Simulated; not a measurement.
# Quasiparticle gap of NaTaO3 (Pnma)

Aim: the quasiparticle gap of NaTaO3 (Pnma), starting from LDA.

Method: LDA, then G0W0 on it, plane waves, PAW.

### 1. The starting structure

The structure is orthorhombic, space group Pnma (No. 62). The conventional cell has a = 5.521 Å, b = 7.789 Å, c = 5.477 Å, α = 90.00°, β = 90.00°, γ = 90.00°. Na has 9 O at 2.42 to 2.94 Å nearest. Nearest to Ta lie 6 O at 1.98 Å. Nearest to O lie 2 Ta at 1.98 Å and 3 Na at 2.42 to 2.94 Å. Nearest to O lie 2 Ta at 1.98 Å and 3 Na at 2.43 to 2.74 Å. Farther neighbours and most contacts between anions are not listed.

The cell and positions come from the Crystallography Open Database and are kept as given unless a step says otherwise. Spin-orbit coupling is left out unless a step names it. The default PAW set here is soft_2. Its files were made with PBE.

### 2. Bands along the symmetry lines

Levels along a band path and on the mesh show where this functional puts the band edges.

This step: DFT, LDA, plane waves, PAW.

input.yaml reads:

```yaml
crystal:
  lattice:
    - [5.5212, 0.0, 0.0]
    - [0.0, 7.789, 0.0]
    - [0.0, 0.0, 5.4768]
  atoms:
    - { symbol: Na, position: [0.518, 0.25, 0.0023] }
    - { symbol: Na, position: [0.482, 0.75, 0.9977] }
    - { symbol: Na, position: [0.982, 0.75, 0.5023] }
    - { symbol: Na, position: [0.018, 0.25, 0.4977] }
    - { symbol: Ta, position: [0.0, 0.0, 0.0] }
    - { symbol: Ta, position: [0.0, 0.5, 0.0] }
    - { symbol: Ta, position: [0.5, 0.0, 0.5] }
    - { symbol: Ta, position: [0.5, 0.5, 0.5] }
    - { symbol: O, position: [0.9899, 0.25, 0.9384] }
    - { symbol: O, position: [0.0101, 0.75, 0.0616] }
    - { symbol: O, position: [0.5101, 0.75, 0.4384] }
    - { symbol: O, position: [0.4899, 0.25, 0.5616] }
    - { symbol: O, position: [0.2845, 0.031, 0.2143] }
    - { symbol: O, position: [0.7155, 0.531, 0.7857] }
    - { symbol: O, position: [0.2155, 0.969, 0.7143] }
    - { symbol: O, position: [0.7845, 0.469, 0.2857] }
    - { symbol: O, position: [0.7155, 0.969, 0.7857] }
    - { symbol: O, position: [0.2845, 0.469, 0.2143] }
    - { symbol: O, position: [0.7845, 0.031, 0.2857] }
    - { symbol: O, position: [0.2155, 0.531, 0.7143] }
kpoints:
  mp_grid: { grid: [4, 4, 4] }
  band_path:
    path:
      - [[0.0, 0.0, 0.0], [0.5, 0.0, 0.0], [0.5, 0.5, 0.0], [0.0, 0.5, 0.0], [0.0, 0.0, 0.0], [0.0, 0.0, 0.5], [0.5, 0.0, 0.5], [0.5, 0.5, 0.5], [0.0, 0.5, 0.5], [0.0, 0.0, 0.5]]
      - [[0.5, 0.0, 0.0], [0.5, 0.0, 0.5]]
      - [[0.0, 0.5, 0.0], [0.0, 0.5, 0.5]]
      - [[0.5, 0.5, 0.0], [0.5, 0.5, 0.5]]
    npoints: 10
hamiltonian:
  xc: lda
scf:
  occupations: { method: fermi_dirac, width: 0.02 }
  n_extra_bands: 10
output:
  eigenvalues: true
```

Launch:

```sh
> dft run input.yaml --threads 16 --pin off --max-ram 82944MiB --backend cuda --events-out ev --progress --plain --runs-dir out --devices 1 --max-vram 78GiB
```

Numbers of over 12 decimals in the logs are rounded to 6 here.

Log:

```text
scf.n_extra_bands = 10 over 80 filled bands (N_el = 160.0): the run solves 90 bands
GPUs: using 1 of 1 available (devices: 1).
Engine: dft, aarch64-unknown-linux-gnu
Pseudopotentials: kind: paw
Pseudopotential: Na, paw, valence charge 9, recommended cutoff 420 eV (normal), Na.paw
Pseudopotential: Ta, paw, valence charge 13, recommended cutoff 420 eV (normal), Ta.paw
Pseudopotential: O, paw, valence charge 6, recommended cutoff 420 eV (normal), O.paw
Functional definition: SPW92
  exchange = slater_x
  correlation = pw_c
device memory: the entry about to start is reckoned to put 6.0 GiB on a device that reports 182.5 GiB free (of which the cap on the GPU budget leaves the run 78.0 GiB)
GPU FFT provider: cuFFT
GPU libraries: cuBLAS 13.8.1, cuFFT 12.4.0, cuSOLVER 12.3.2
GPU matrix products: emulated (plane waves: as basis.precision tells), large ones in fixed point in workspaces of 1.00 GiB
Crystal: 20 atoms, lattice volume = 235.528 Å³
Basis set: ecut = 420 eV, 4555 PW (Γ)
Bands: 90, of which v1, the nominal top of the filled ones, is band 80 counted from 1 (79 counted from 0)
Symmetry: 8 space group operations
Space group: Pnma (ITA 62), of the structure as read, at distance tolerance 6.2e-5 Å
k-points: 27 of 64
Non-local potential: Na, projectors of the file, l = 0: 3, l = 1: 2, l = 2: 1
Non-local potential: Ta, projectors of the file, l = 0: 3, l = 1: 2, l = 2: 2, l = 3: 1
Non-local potential: O, projectors of the file, l = 0: 2, l = 1: 2, l = 2: 1
PAW form: soft (Blöchl's): semilocal exchange-correlation on the pseudo side does not see the compensation charge
PAW frozen core: Na, regenerated for the run's functional, and the local potential with it (the file was generated under x = pbe(κ = 0.804, μ = 0.219515), c = pbe(β = 0.066725))
PAW frozen core: Ta, regenerated for the run's functional, and the local potential with it (the file was generated under x = pbe(κ = 0.804, μ = 0.219515), c = pbe(β = 0.066725))
PAW frozen core: O, regenerated for the run's functional, and the local potential with it (the file was generated under x = pbe(κ = 0.804, μ = 0.219515), c = pbe(β = 0.066725))
PAW one-centre angular grid: Na, 110 points (default); XC on 64 Gauss nodes
PAW one-centre angular grid: Ta, 590 points (default); XC on 64 Gauss nodes
PAW one-centre angular grid: O, 110 points (default); XC on 64 Gauss nodes
Initial density: superposition of atomic densities (neutral atoms: chi_scale 0, normalization atom), corrected by the library's trained network
Initial wavefunctions: pseudopotential atomic-orbital guess
GPU buffer pool allocated for 86400 grid points (all kernels)
GPU transforms: local potential and band sums: pruned to the plane-wave sphere, on 40×54×40
Functional: x = slater, c = lda
SCF iter   1: F=—  HF=-51284.306428 eV  |F-HF|=—  |Δ(HF+E_count)|=         —  Δρ=2.08e-2  dr2=9.57e-1  ethr=1.77e-3  ⟨swp⟩=6.0  Hψ=9741  notcnv=0
preconditioner: auto → Resta (q_TF=auto, 2.558 Å⁻¹)  ε∞=4.9  [insulator: Δε(μ)=2.254 eV  Ē_g=13.348 eV  σ=0.020 eV  W_gap=1.00  n_scr=62 (ndim 8)  ℏωp=26.5 eV  f_vac=0.021  D(μ)=0.00/eV (n_scr^D=0)  ε∞_Penn≈4.9]
SCF iter   2: F=—  HF=-51284.082428 eV  |F-HF|=—  |Δ(HF+E_count)|=   2.24e-1  Δρ=6.49e-3  dr2=4.70e-2  ethr=5.98e-4  ⟨swp⟩=2.3  Hψ=4251  notcnv=0
SCF iter   3: F=—  HF=-51284.070470 eV  |F-HF|=—  |Δ(HF+E_count)|=   1.20e-2  Δρ=2.28e-3  dr2=7.10e-3  ethr=2.94e-5  ⟨swp⟩=2.1  Hψ=3908  notcnv=0
SCF iter   4: F=—  HF=-51284.067936 eV  |F-HF|=—  |Δ(HF+E_count)|=   2.53e-3  Δρ=5.11e-4  dr2=5.60e-4  ethr=4.44e-6  ⟨swp⟩=2.0  Hψ=3893  notcnv=0
SCF iter   5: F=—  HF=-51284.068381 eV  |F-HF|=—  |Δ(HF+E_count)|=   4.46e-4  Δρ=1.08e-4  dr2=3.80e-5  ethr=3.50e-7  ⟨swp⟩=2.5  Hψ=4534  notcnv=0
SCF iter   6: F=—  HF=-51284.068300 eV  |F-HF|=—  |Δ(HF+E_count)|=   8.17e-5  Δρ=5.52e-5  dr2=6.33e-6  ethr=2.38e-8  ⟨swp⟩=2.0  Hψ=3360  notcnv=0
SCF iter   7: F=—  HF=-51284.068298 eV  |F-HF|=—  |Δ(HF+E_count)|=   1.28e-6  Δρ=2.38e-5  dr2=1.17e-6  ethr=3.95e-9  ⟨swp⟩=2.0  Hψ=3726  notcnv=0
SCF iter   8: F=-51284.068298 eV  HF=-51284.068298 eV  |F-HF|=3.87e-8  |Δ(HF+E_count)|=   2.50e-7  Δρ=5.48e-6  dr2=6.55e-8  ethr=6.25e-11  ⟨swp⟩=2.6  Hψ=7105  notcnv=0
SCF 1 converged in 8 iterations: F = -51284.068298 eV  dr2 = 6.55e-8
  greatest PAW one-centre occupation: 1.000 electrons in one spin orbital (limit 2), on the Ta atom at site 7 (counted from 0), in its partial waves of l = 0
device memory: the entry about to start is reckoned to put 23.8 GiB on a device that reports 182.5 GiB free (of which the cap on the GPU budget leaves the run 78.0 GiB)
NSCF: frozen V_eff on 124 k-points, pencils in batches of 32, up to order 396
SCF converged after 8 iterations
Free energy (F): -51284.068298 eV
Harris-Foulkes:  -51284.068298 eV  (|F-HF|=3.87e-8)
Internal energy: -51284.068298 eV  (E = F + TS)
E sigma→0 (E₀):  -51284.068298 eV
Fermi energy:    8.808134 eV
--- Per-component energies (eV) ---
  E_band       = -1602.102926
  E_kinetic    = 4030.230370
  E_local      = -11554.257884  (includes V_loc(G=0)·N_el)
  E_nonlocal   = 1144.877659
  E_hartree    = 3992.351232
  E_xc         = -1887.890179
  E_vxc        = -2130.896490  (∫ρ·V_xc dr)
  E_paw        = -35341.456006  (= ΣΔE_a)
  E_vpaw       = -1076.782217  (= ΣTr[D̂ρ^β])
  E_aug_tail   = 0.029808  (compensation charges beyond the density's cutoff)
  E_ewald      = -11670.715527
  E_core_change = 2.762229  (= ΣΔE_core)
  E_smearing   = -0.000000  (= −TS)
  E_closure    = 0.000000  (closes the sum)
  Σ components = -51284.068298   (vs F -51284.068298, Δ=0.00e0)
--- Band table (eV; the first three rows and the last of 27) ---
  k-point 0: bands = [... 76 lower, 7.3158, 7.3738, 7.4426, 7.5119, 10.1026, 10.1028, 10.1904, 10.2655, ... 6 higher]
  k-point 1: bands = [... 76 lower, 7.2866, 7.3283, 7.3639, 7.4688, 10.5679, 10.6127, 10.9265, 10.9945, ... 6 higher]
  k-point 2: bands = [... 76 lower, 7.0386, 7.0386, 7.1944, 7.1944, 11.5508, 11.5508, 11.5778, 11.5778, ... 6 higher]
  k-point 26: bands = [... 76 lower, 7.0919, 7.0919, 7.0919, 7.0919, 11.5557, 11.5557, 11.5557, 11.5557, ... 6 higher]
```

Run time: 2 s. Hardware: 1 × NVIDIA GB200 (shared by 2 runs) with 16 threads of Arm Neoverse V2, shared host; peak memory 1.1 GiB; 4.3 s of CPU time.

This step gave:

```yaml
filled_bands: 80
gap: 2.591 eV
valence_top_at: Γ
conduction_bottom_at: Γ
least_direct_gap: 2.591 eV
```

Over mesh and path the gap is 2.591 eV, direct, at k = Γ.

Electronic bands along the path, in eV, zero at the top of the highest nominally filled band:

| point | band 77 | band 78 | band 79 | band 80 | band 81 | band 82 | band 83 | band 84 |
| --- | --- | --- | --- | --- | --- | --- | --- | --- |
| Γ | -0.20 | -0.14 | -0.07 | 0.00 | 2.59 | 2.59 | 2.68 | 2.75 |
| halfway | -0.22 | -0.19 | -0.15 | -0.09 | 3.04 | 3.11 | 3.47 | 3.52 |
| X | -0.45 | -0.45 | -0.42 | -0.42 | 3.98 | 3.98 | 4.13 | 4.13 |
| halfway | -0.44 | -0.44 | -0.40 | -0.40 | 4.14 | 4.14 | 4.34 | 4.34 |
| S | -0.44 | -0.44 | -0.44 | -0.44 | 4.63 | 4.63 | 4.63 | 4.63 |
| halfway | -0.42 | -0.42 | -0.18 | -0.18 | 3.49 | 3.49 | 4.22 | 4.22 |
| Y | -0.42 | -0.42 | -0.08 | -0.08 | 2.70 | 2.70 | 3.96 | 3.96 |
| halfway | -0.22 | -0.10 | -0.08 | -0.07 | 2.69 | 2.70 | 3.04 | 3.10 |
| Γ | -0.20 | -0.14 | -0.07 | 0.00 | 2.59 | 2.59 | 2.68 | 2.75 |
| halfway | -0.23 | -0.18 | -0.15 | -0.04 | 3.06 | 3.10 | 3.41 | 3.48 |
| Z | -0.47 | -0.47 | -0.32 | -0.32 | 4.04 | 4.04 | 4.07 | 4.07 |
| halfway | -0.81 | -0.81 | -0.11 | -0.11 | 3.13 | 3.13 | 4.73 | 4.73 |
| U | -0.56 | -0.56 | -0.04 | -0.04 | 2.67 | 2.67 | 4.86 | 4.86 |
| halfway | -0.80 | -0.80 | -0.11 | -0.11 | 3.13 | 3.13 | 4.73 | 4.73 |
| R | -0.42 | -0.42 | -0.42 | -0.42 | 4.04 | 4.04 | 4.04 | 4.04 |
| halfway | -0.42 | -0.42 | -0.36 | -0.36 | 4.24 | 4.24 | 4.24 | 4.24 |
| T | -0.39 | -0.39 | -0.35 | -0.35 | 4.66 | 4.66 | 4.66 | 4.66 |
| halfway | -0.44 | -0.44 | -0.32 | -0.32 | 4.20 | 4.20 | 4.28 | 4.28 |
| Z | -0.47 | -0.47 | -0.32 | -0.32 | 4.04 | 4.04 | 4.07 | 4.07 |
| jump to X | -0.45 | -0.45 | -0.42 | -0.42 | 3.98 | 3.98 | 4.13 | 4.13 |
| halfway | -0.78 | -0.78 | -0.13 | -0.13 | 3.13 | 3.13 | 4.72 | 4.72 |
| U | -0.56 | -0.56 | -0.04 | -0.04 | 2.67 | 2.67 | 4.86 | 4.86 |
| jump to Y | -0.42 | -0.42 | -0.08 | -0.08 | 2.70 | 2.70 | 3.96 | 3.96 |
| halfway | -0.40 | -0.40 | -0.16 | -0.16 | 3.45 | 3.45 | 4.13 | 4.13 |
| T | -0.39 | -0.39 | -0.35 | -0.35 | 4.66 | 4.66 | 4.66 | 4.66 |
| jump to S | -0.44 | -0.44 | -0.44 | -0.44 | 4.63 | 4.63 | 4.63 | 4.63 |

### 3. One-shot GW

G0W0 replaces the xc potential by a self-energy built once from the orbitals of the start. Levels are corrected in the window of bands that the input names, at points of the mesh.

This step: G0W0 on LDA, plane waves, PAW.

input.yaml, as its differences from that of step 2:

```diff
@@ -27,16 +27,13 @@
 kpoints:
-  mp_grid: { grid: [4, 4, 4] }
-  band_path:
-    path:
-      - [[0.0, 0.0, 0.0], [0.5, 0.0, 0.0], [0.5, 0.5, 0.0], [0.0, 0.5, 0.0], [0.0, 0.0, 0.0], [0.0, 0.0, 0.5], [0.5, 0.0, 0.5], [0.5, 0.5, 0.5], [0.0, 0.5, 0.5], [0.0, 0.0, 0.5]]
-      - [[0.5, 0.0, 0.0], [0.5, 0.0, 0.5]]
-      - [[0.0, 0.5, 0.0], [0.0, 0.5, 0.5]]
-      - [[0.5, 0.5, 0.0], [0.5, 0.5, 0.5]]
-    npoints: 10
+  mp_grid: { grid: [4, 2, 4] }
 hamiltonian:
   xc: lda
+  pseudopotentials: { kind: paw, source: dft }
 scf:
-  occupations: { method: fermi_dirac, width: 0.02 }
-  n_extra_bands: 10
-output:
-  eigenvalues: true
+  occupations: { method: fixed }
+gw:
+  n_empty_bands: 2919
+  ecut_chi: 310.0
+  qp_bands: [v4, c4]
+  qp_kpoints: band_edges
+  screening: { model: contour_deformation }
```

Log:

```text
GPUs: using 1 of 1 available (devices: 1).
[...]
concurrent solve slots: 9 of 16 are kept, ahead of what memory takes: no pass of the eigensolver takes more rounds on 9
[...]
Crystal: 20 atoms, lattice volume = 235.528 Å³
Basis set: ecut = 930 eV, 15219 PW (Γ)
Bands: 130, of which v1, the nominal top of the filled ones, is band 108 counted from 1 (107 counted from 0)
Symmetry: 8 space group operations
[...]
k-points: 18 of 32
[...]
SCF iter   1: F=—  HF=-78682.963208 eV  |F-HF|=—  |Δ(HF+E_count)|=         —  Δρ=9.77e-2  dr2=1.63e1  ethr=3.10e-3  ⟨swp⟩=4.0  Hψ=7041  notcnv=0  defer=289
[...]
SCF iter   6: F=—  HF=-78676.965713 eV  |F-HF|=—  |Δ(HF+E_count)|=   2.70e-4  Δρ=7.61e-4  dr2=1.04e-3  ethr=1.44e-6  ⟨swp⟩=2.0  Hψ=3307  notcnv=0  defer=354
[...]
SCF iter   9: F=—  HF=-78676.965535 eV  |F-HF|=—  |Δ(HF+E_count)|=   1.19e-7  Δρ=1.05e-5  dr2=1.83e-7  ethr=1.74e-9  ⟨swp⟩=2.0  Hψ=3840  notcnv=0  defer=291
[...]
SCF iter  11: F=-78676.965535 eV  HF=-78676.965535 eV  |F-HF|=7.95e-9  |Δ(HF+E_count)|=   1.36e-7  Δρ=2.22e-6  dr2=1.07e-8  ethr=4.63e-11  ⟨swp⟩=2.0  Hψ=7125  notcnv=0
SCF 1 converged in 11 iterations: F = -78676.965535 eV  dr2 = 1.07e-8
[...]
SCF converged after 11 iterations
[...]
10   112     12.7365   -14.5396    -4.9513   -20.3177  0.7676    13.5744    13.5632  root
    11   105      8.2336   -25.6184     4.2112   -20.5712  0.7217     7.3832     7.3977  root
    11   106      8.2336   -25.6184     4.2112   -20.5712  0.7217     7.3832     7.3977  root
    11   107      8.2861   -25.6162     4.1790   -20.6062  0.7223     7.4411     7.4552  root
    11   108      8.2861   -25.6162     4.1790   -20.6062  0.7223     7.4411     7.4552  root
    11   109     12.8913   -14.3181    -5.1085   -20.2702  0.7667    13.7473    13.7350  root
    11   110     12.8913   -14.3181    -5.1085   -20.2702  0.7667    13.7473    13.7350  root
    11   111     12.8950   -14.3368    -5.0519   -20.2256  0.7671    13.7439    13.7319  root
    11   112     12.8950   -14.3368    -5.0519   -20.2256  0.7671    13.7439    13.7319  root
    12   105      8.2033   -25.5606     4.2031   -20.5262  0.7220     7.3578     7.3721  root
    12   106      8.2033   -25.5606     4.2031   -20.5262  0.7220     7.3578     7.3721  root
    12   107      8.2285   -25.4793     4.1786   -20.4740  0.7214     7.3877     7.4019  root
    12   108      8.2285   -25.4793     4.1786   -20.4740  0.7214     7.3877     7.4019  root
    12   109     12.6359   -14.4705    -4.9300   -20.2177  0.7681    13.4641    13.4530  root
    12   110     12.6359   -14.4705    -4.9300   -20.2177  0.7681    13.4641    13.4530  root
    12   111     12.7828   -14.6449    -4.9939   -20.4682  0.7653    13.6241    13.6122  root
    12   112     12.7828   -14.6449    -4.9939   -20.4682  0.7653    13.6241    13.6122  root
    13   105      7.8821   -26.5569     3.9769   -21.7094  0.7355     6.9972     7.0117  root
    13   106      7.8821   -26.5569     3.9769   -21.7094  0.7355     6.9972     7.0117  root
    13   107      8.5161   -25.8126     4.1812   -20.8065  0.7232     7.6778     7.6912  root
    13   108      8.5161   -25.8126     4.1812   -20.8065  0.7232     7.6778     7.6912  root
    13   109     11.7794   -13.7517    -4.8571   -19.4326  0.7828    12.6126    12.6032  root
    13   110     11.7794   -13.7517    -4.8571   -19.4326  0.7828    12.6126    12.6032  root
    13   111     13.3777   -14.9331    -5.1603   -20.9368  0.7556    14.2348    14.2211  root
    13   112     13.3777   -14.9331    -5.1603   -20.9368  0.7556    14.2348    14.2211  root
    14   105      8.0983   -26.6853     4.0724   -21.7413  0.7325     7.2124     7.2268  root
    14   106      8.0983   -26.6853     4.0724   -21.7413  0.7325     7.2124     7.2268  root
    14   107      8.6067   -25.8833     4.1721   -20.8915  0.7235     7.7740     7.7871  root
    14   108      8.6067   -25.8833     4.1721   -20.8915  0.7235     7.7740     7.7871  root
    14   109     11.3260   -13.0759    -4.9789   -18.9096  0.7915    12.1904    12.1808  root
    14   110     11.3260   -13.0759    -4.9789   -18.9096  0.7915    12.1904    12.1808  root
    14   111     13.5143   -15.1637    -5.1550   -21.1730  0.7545    14.3825    14.3686  root
    14   112     13.5143   -15.1637    -5.1550   -21.1730  0.7545    14.3825    14.3686  root
    15   105      8.2123   -25.6626     4.2107   -20.6179  0.7214     7.3640     7.3784  root
    15   106      8.2123   -25.6626     4.2107   -20.6179  0.7214     7.3640     7.3784  root
    15   107      8.2123   -25.6626     4.2107   -20.6179  0.7214     7.3640     7.3784  root
    15   108      8.2123   -25.6626     4.2107   -20.6179  0.7214     7.3640     7.3784  root
    15   109     13.2841   -13.4924    -5.3117   -19.6618  0.7674    14.1556    14.1419  root
    15   110     13.2841   -13.4924    -5.3117   -19.6618  0.7674    14.1556    14.1419  root
    15   111     13.2841   -13.4924    -5.3117   -19.6618  0.7674    14.1556    14.1419  root
[...]
16   109     12.8949   -14.3206    -5.0732   -20.2328  0.7670    13.7460    13.7338  root
    16   110     12.8949   -14.3206    -5.0732   -20.2328  0.7670    13.7460    13.7338  root
    16   111     12.8949   -14.3206    -5.0732   -20.2328  0.7670    13.7460    13.7338  root
    16   112     12.8949   -14.3206    -5.0732   -20.2328  0.7670    13.7460    13.7338  root
    17   105      8.2303   -25.5291     4.2059   -20.4906  0.7215     7.3833     7.3978  root
    17   106      8.2303   -25.5291     4.2059   -20.4906  0.7215     7.3833     7.3978  root
    17   107      8.2303   -25.5291     4.2059   -20.4906  0.7215     7.3833     7.3978  root
    17   108      8.2303   -25.5291     4.2059   -20.4906  0.7215     7.3833     7.3978  root
    17   109     12.6983   -14.5971    -4.9412   -20.3640  0.7679    13.5349    13.5239  root
    17   110     12.6983   -14.5971    -4.9412   -20.3640  0.7679    13.5349    13.5239  root
    17   111     12.6983   -14.5971    -4.9412   -20.3640  0.7679    13.5349    13.5239  root
    17   112     12.6983   -14.5971    -4.9412   -20.3640  0.7679    13.5349    13.5239  root
```

It took 8.9 min on 1 × NVIDIA GB200 (shared by 2 runs) with 16 threads; peak memory 37 GiB; 21 min of CPU time.

Numbers from this step:

```
bands summed                                    : 3027
RPA ε∞ on this mesh (eigenvalues)               : 5.205, 5.300, 5.435
plane waves in the screening matrix             : 2911
q-points in the mesh                            : 32
G0W0 gap over the corrected points              : 4.238 eV
k of the valence top                            : 0, 0, 0
k of the conduction bottom                      : 0, 0, 0
starting gap on the mesh                        : 2.592 eV
Z at the valence top                            : 0.7237
Z at the conduction bottom                      : 0.7918
least direct G0W0 gap over the corrected points : 4.238 eV
```

Over all 18 irreducible mesh points the G0W0 gap is 4.238 eV, direct, at k = Γ. The LDA gap of this run on the mesh is 2.592 eV. The two states that bound the G0W0 gap lie that far apart at the start, so the correction of the gap is 4.238 − 2.592 = +1.646 eV. The start of this run differs from the step before in mesh (4×4×4 and 4×2×4), files (soft_2 PAW and hard PAW) and plane-wave cutoff (420 eV and 930 eV).

Labels follow the order of the start: v1 is the top filled band, c1 the lowest empty one; levels that stay degenerate share a row, the window can cut a multiplet, doubted levels are not marked in this list, bands outside the window were not corrected, and the list may be a part of the corrected levels. The levels before and after the correction (eV, zero at the valence-band top of each column):

|  | conduction bottom | valence top |
| --- | --- | --- |
| Kohn-Sham | 2.59 | 0.00 |
| G0W0 | 4.24 | 0.00 |

|  | level | occupation | energy (eV) |
| --- | --- | --- | --- |
| Kohn-Sham | Γ v4 | 2 | -0.198 |
| Kohn-Sham | Γ v3 | 2 | -0.143 |
| Kohn-Sham | Γ v2 | 2 | -0.073 |
| Kohn-Sham | Γ v1 | 2 | 0.000 |
| Kohn-Sham | Γ c1 | 0 | 2.592 |
| Kohn-Sham | Γ c2 | 0 | 2.593 |
| Kohn-Sham | Γ c3 | 0 | 2.680 |
| Kohn-Sham | Γ c4 | 0 | 2.756 |
| G0W0 | Γ v4 | 2 | -0.195 |
| G0W0 | Γ v3 | 2 | -0.131 |
| G0W0 | Γ v2 | 2 | -0.067 |
| G0W0 | Γ v1 | 2 | 0.000 |
| G0W0 | Γ c1 | 0 | 4.258 |
| G0W0 | Γ c2 | 0 | 4.238 |
| G0W0 | Γ c3 | 0 | 4.331 |
| G0W0 | Γ c4 | 0 | 4.429 |

The parts of the quasiparticle energy for the two states that bound the G0W0 gap, in eV on the run's own scale (QP = start + Σx + Σc − Vxc, with Σc at the quasiparticle energy):

| edge | k | band | start | Σx | Σc | Vxc | Z | QP |
| --- | --- | --- | --- | --- | --- | --- | --- | --- |
| valence top | Γ | 108 | 8.649 | −25.844 | 4.145 | −20.881 | 0.724 | 7.832 |
| conduction bottom | Γ | 110 | 11.241 | −13.104 | −4.842 | −18.775 | 0.792 | 12.070 |

(Part 1 of 2 ends here.)

[Paths, hosts, dates, memory and timing lines, banners, echoed tables and standing remarks are left out of the program output.]

[Logs are printed without paths, hosts, clocks, repeated set-up lines and the standing remarks that a program may print on its own settings, such as how far it seeks lower states.]

[Runs of the session that timed out or met a known fault of the program may be left out.]

[Cells called generated may have been cut or substituted from an entry of the Crystallography Open Database or the Materials Project.]

[Hosts, paths, dates, database ids (printed as entryN), source tags and the programs' standing remarks are cut or masked in the printed files.]

[Where an RPA ε∞ is given, it is that of the G0W0 mesh and is not shown converged in it. Names of k-points follow the symmetry that the program found, which can be lower than the space group named. Band edges on a path are those of the sampled points; other points can move an edge, and change direct to indirect where valleys lie close.]

[Hybrid gaps are those of their k-mesh and are not shown converged in it.]
